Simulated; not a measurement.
# CdAg (Pm-3m): Grüneisen parameters, part 2 of 2

Does CdAg (Pm-3m) expand much on heating, by its phonons?

DFT PBEsol, scalar-relativistic, plane waves, PAW; PAW set soft_1.

So far, highest frequency on the path or at a solved wavevector (cm⁻¹): step 2 (response at finite wavevector) 160; step 4 (phonons at the other volume, volume ratio 0.97) 173.

## (5) Relaxing at another volume, volume ratio 1.03

The volume is scaled by 1.03 and held; symmetry leaves nothing to relax, so this is a single point. The modes can then be followed against volume.

The input, input.yaml:

```yaml
crystal:
  lattice:
    - [3.3427502156, 0.0, 0.0]
    - [0.0, 3.3427502156, 0.0]
    - [0.0, 0.0, 3.3427502156]
  atoms:
    - { symbol: Cd, position: [0.5, 0.5, 0.5] }
    - { symbol: Ag, position: [0.0, 0.0, 0.0] }
kpoints:
  mp_grid: { grid: [12, 12, 12] }
hamiltonian:
  xc: pbesol
  pseudopotentials: { kind: paw, paw: { folder: soft_1 }, xc_functional: pbe }
scf:
  occupations: { method: methfessel_paxton, width: 0.2 }
output:
  forces: true
  stress: true
  eigenvalues: true
```

Command:

```sh
$ dft run input.yaml --threads 4 --pin off --max-ram 10240MiB --backend cpu --events-out ev --progress --plain --runs-dir out
```

Numbers of over 12 decimals in the logs are rounded to 6 here.

Output:

```text
[...]
Crystal: 2 atoms, lattice volume = 37.352 Å³
Basis set: ecut = 420 eV, 739 PW (Γ), exchange–correlation on 48×48×48 points (8 copies of the dense FFT grid, shifted against one another)
Bands: 24, of which v1, the nominal top of the filled ones, is band 20 counted from 1 (19 counted from 0)
Symmetry: 48 space group operations
[...]
k-points: 84 of 1728
[...]
--- Band table (eV; the first three rows and the last of 84) ---
  k-point 0: bands = [... 16 lower, 12.0904, 12.0904, 12.0904, 21.2854, 21.2854, 21.2854, 25.7799, 27.0483]
  k-point 1: bands = [... 16 lower, 12.0403, 12.0403, 12.0794, 20.4390, 21.4741, 21.4741, 26.1115, 27.0690]
  k-point 2: bands = [... 16 lower, 11.9088, 11.9088, 12.0491, 18.7890, 22.0196, 22.0196, 26.3055, 27.1324]
  k-point 83: bands = [... 16 lower, 12.3627, 12.3627, 18.6549, 20.4493, 20.4493, 20.4493, 20.5903, 20.5903]
[key lines of the parts left out:]
SCF converged after 8 iterations
Free energy (F): -15706.581200 eV
Fermi energy:    16.299752 eV
P = ⅓ Tr σ = -2.6197 GPa (-26.197 kbar)
```

Wall time 0.78 s (4 threads of Intel Xeon Platinum 8488C (Sapphire Rapids), shared host); peak memory 0.44 GiB.

This step gave:

```yaml
pressure: -2.620 GPa
volume_per_atom: 18.68 Å³
```

The run ends at a pressure of -2.62 GPa.

## (6) Phonons at the other volume, volume ratio 1.03

The phonons are repeated at this volume on the same k and q meshes.

input.yaml: that of step 5 with these lines changed.

```diff
@@ -16,4 +16,11 @@
 output:
-  forces: true
-  stress: true
   eigenvalues: true
+phonons:
+  method: dfpt
+  qmesh: [4, 4, 4]
+  temperatures: { t_max: 1000, t_step: 50 }
+  qpath:
+    path:
+      - [[0.0, 0.0, 0.0], [0.0, 0.5, 0.0], [0.5, 0.5, 0.0], [0.0, 0.0, 0.0], [0.5, 0.5, 0.5], [0.0, 0.5, 0.0]]
+      - [[0.5, 0.5, 0.5], [0.5, 0.5, 0.0]]
+    npoints: 10
```

Output:

```text
[...]
Crystal: 2 atoms, lattice volume = 37.352 Å³
Basis set: ecut = 420 eV, 739 PW (Γ), exchange–correlation on 48×48×48 points (8 copies of the dense FFT grid, shifted against one another)
Bands: 24, of which v1, the nominal top of the filled ones, is band 20 counted from 1 (19 counted from 0)
Symmetry: 48 space group operations
k-points: 84 of 1728
[...]
k-point 83: bands = [... 16 lower, 12.3628, 12.3628, 18.6549, 20.4493, 20.4493, 20.4493, 20.5903, 20.5903]
[...]
ASR residual: 9.936e-5 → 0.000e0 eV/Å²; symmetrization residual: 2.394e-5 eV/Å²
  ASR residual per site (eV/Å²): 9.94e-5 1.72e-5
  Γ frequencies (cm⁻¹): 0.00 0.00 0.00 125.27 125.27 125.27
--- Phonons (arbitrary-q DFPT): 10 irreducible q on the 4×4×4 mesh ---
[...]
interpolated dispersion: 62 rows × 6 modes
[...]
[key lines of the parts left out:]
SCF converged after 10 iterations
Free energy (F): -15706.581200 eV
Fermi energy:    16.299772 eV
```

The job ended after 3.7 min (4 threads; peak memory 2.2 GiB; 14 min of CPU time).

Numbers from this step:

| Item | Value |
| --- | --- |
| sum-rule residual before enforcement | 9.94e-5 eV/Å² |
| lowest frequency on the path | -18.63 cm⁻¹ |
| highest frequency on the path or at a solved wavevector | 148.4 cm⁻¹ |
| highest optical mode at the zone centre (no LO-TO term) | 125.3 cm⁻¹ |
| lowest optical zone-centre mode | 125.3 cm⁻¹ |
| lowest mode on the q mesh (acoustic modes at Γ apart) | -18.63 cm⁻¹ |

Frequencies (cm⁻¹) solved at each irreducible wavevector; negative means imaginary. Frequencies by wavevector, by row:

```
q in reciprocal lattice units  star  mode 1  mode 2  mode 3  mode 4  mode 5  mode 6
                        0 0 0     1       0       0       0   125.3   125.3   125.3
                     0 0 0.25     6    50.7    50.7    66.4   116.5   116.5   126.7
                     0 0 -0.5     3    86.8    86.8      89      89      97   115.2
                  0 0.25 0.25    12    -8.4    68.5    87.4   107.8     108   137.8
                  0 0.25 -0.5    12    44.8    48.1    91.1    91.4     133   138.2
                  0 -0.5 -0.5     3   -18.6   -18.6    93.4    96.9   148.4   148.4
               0.25 0.25 0.25     8    44.2    44.2    72.7     122   125.2   125.2
               0.25 0.25 -0.5    12      42    49.9    84.5    97.2   131.8   137.2
               0.25 -0.5 -0.5     6    40.7    40.7    85.5    94.9   133.5   133.5
               -0.5 -0.5 -0.5     1    89.2    89.2    89.2   107.5   107.5   107.5
```

The highest optical mode at the zone centre (no LO-TO term) is 125.3 cm⁻¹, -10.5 cm⁻¹ against the base run.

## (7) Grüneisen parameters

The Grüneisen parameter of a mode is minus the logarithmic change of its frequency with volume, −d ln ω / d ln V; weighted by heat capacity it gives the expansion.

This step gave:

| Property | Result |
| --- | --- |
| bulk modulus | 96.9 GPa |

Phonon branches along the path, in cm⁻¹:

```
    point  branch 1  branch 2  branch 3  branch 4  branch 5  branch 6
        Γ         0         0         0       136       136       136
  halfway        55        55        72       126       126       137
        X        94        94        96        96       106       123
  halfway        49        52        98        99       144       149
        M       -17       -17       100       104       160       160
  halfway        -6        74        95       116       117       149
        Γ         0         0         0       136       136       136
  halfway        49        49        78       132       136       136
        R        99        99        99       116       116       116
  halfway        46        54        93       105       143       148
        X        94        94        96        96       106       123
jump to R        99        99        99       116       116       116
  halfway        47        47        94       102       145       145
        M       -17       -17       100       104       160       160
```

The same for volume x 0.97:

```
point  branch 1  branch 2  branch 3  branch 4  branch 5  branch 6
    Γ         0         0         0       147       147       147
    X       102       102       104       104       116       132
    M       -15       -15       108       112       173       173
    Γ         0         0         0       147       147       147
    R       108       108       108       125       125       125
    X       102       102       104       104       116       132
    R       108       108       108       125       125       125
    M       -15       -15       108       112       173       173
```

The same for volume x 1.03:

```
point  branch 1  branch 2  branch 3  branch 4  branch 5  branch 6
    Γ         0         0         0       125       125       125
    X        87        87        89        89        97       115
    M       -19       -19        93        97       148       148
    Γ         0         0         0       125       125       125
    R        89        89        89       108       108       108
    X        87        87        89        89        97       115
    R        89        89        89       108       108       108
    M       -19       -19        93        97       148       148
```

The first set of phonon branches as a text plot (rows in cm⁻¹):

```
    169 |
    161 |             ****                                     **
    153 |           **   ****                                 *
    145 |          *      *  ***           *       ****      *
    137 |*****    **            *********** *     ** ***    *
    129 |  ** *  **        **  **  *    *  * *   *     **  *
    121 |    * **             **    *       **  *        **
    113 |     *  *         ****      ***      ****      * *
    105 |      **    ******                       ****   * ***  *
     97 |       **********   **      ***      ****   ************
     89 |     ** *        *                  *  * ***   *
     81 |    *             **           *   **         *
     73 |   * *   *          * *                 *     *   *
     65 |    *     *          *     *    ****     *   *
     57 |   *      *      *              ***      *****     *
     49 |  *                   **       *          ***       *
     41 |           *    *             *
     33 | **                    *  * **
     25 | *          *           *  *
     17 |*            *        *** *                          *
      9 |*            * *     *  *
      1 |                         *                            *
     -7 |                    *
    -15 |              ******                                   *
         Γ      X      M          Γ            R        X|R     M
```

## (8) Results

| Property | Result |
| --- | --- |
| bulk modulus | 96.9 GPa |

In words: No expansion is given, because modes are imaginary at one volume or more. The highest optical mode at Γ goes from 147 to 125 cm⁻¹ as the cell grows, a Grüneisen parameter of 2.64. Branches are matched by rank, so values near crossings are rough. With no gap, or one that is small against the smearing, the frequencies hang on the k mesh and the smearing, most of all near Kohn anomalies. The phonon runs are without spin polarisation, although the cell has an odd electron count. The PAW files were made for PBE and serve the other functionals too. A phonon run warned that its eigensolver left some bands unconverged in a pass.

[Logs are printed without paths, hosts, clocks, repeated set-up lines and the standing remarks that a program may print on its own settings, such as how far it seeks lower states.]

[Hosts, paths, dates, database ids (printed as entryN), source tags and the programs' standing remarks are cut or masked in the printed files.]
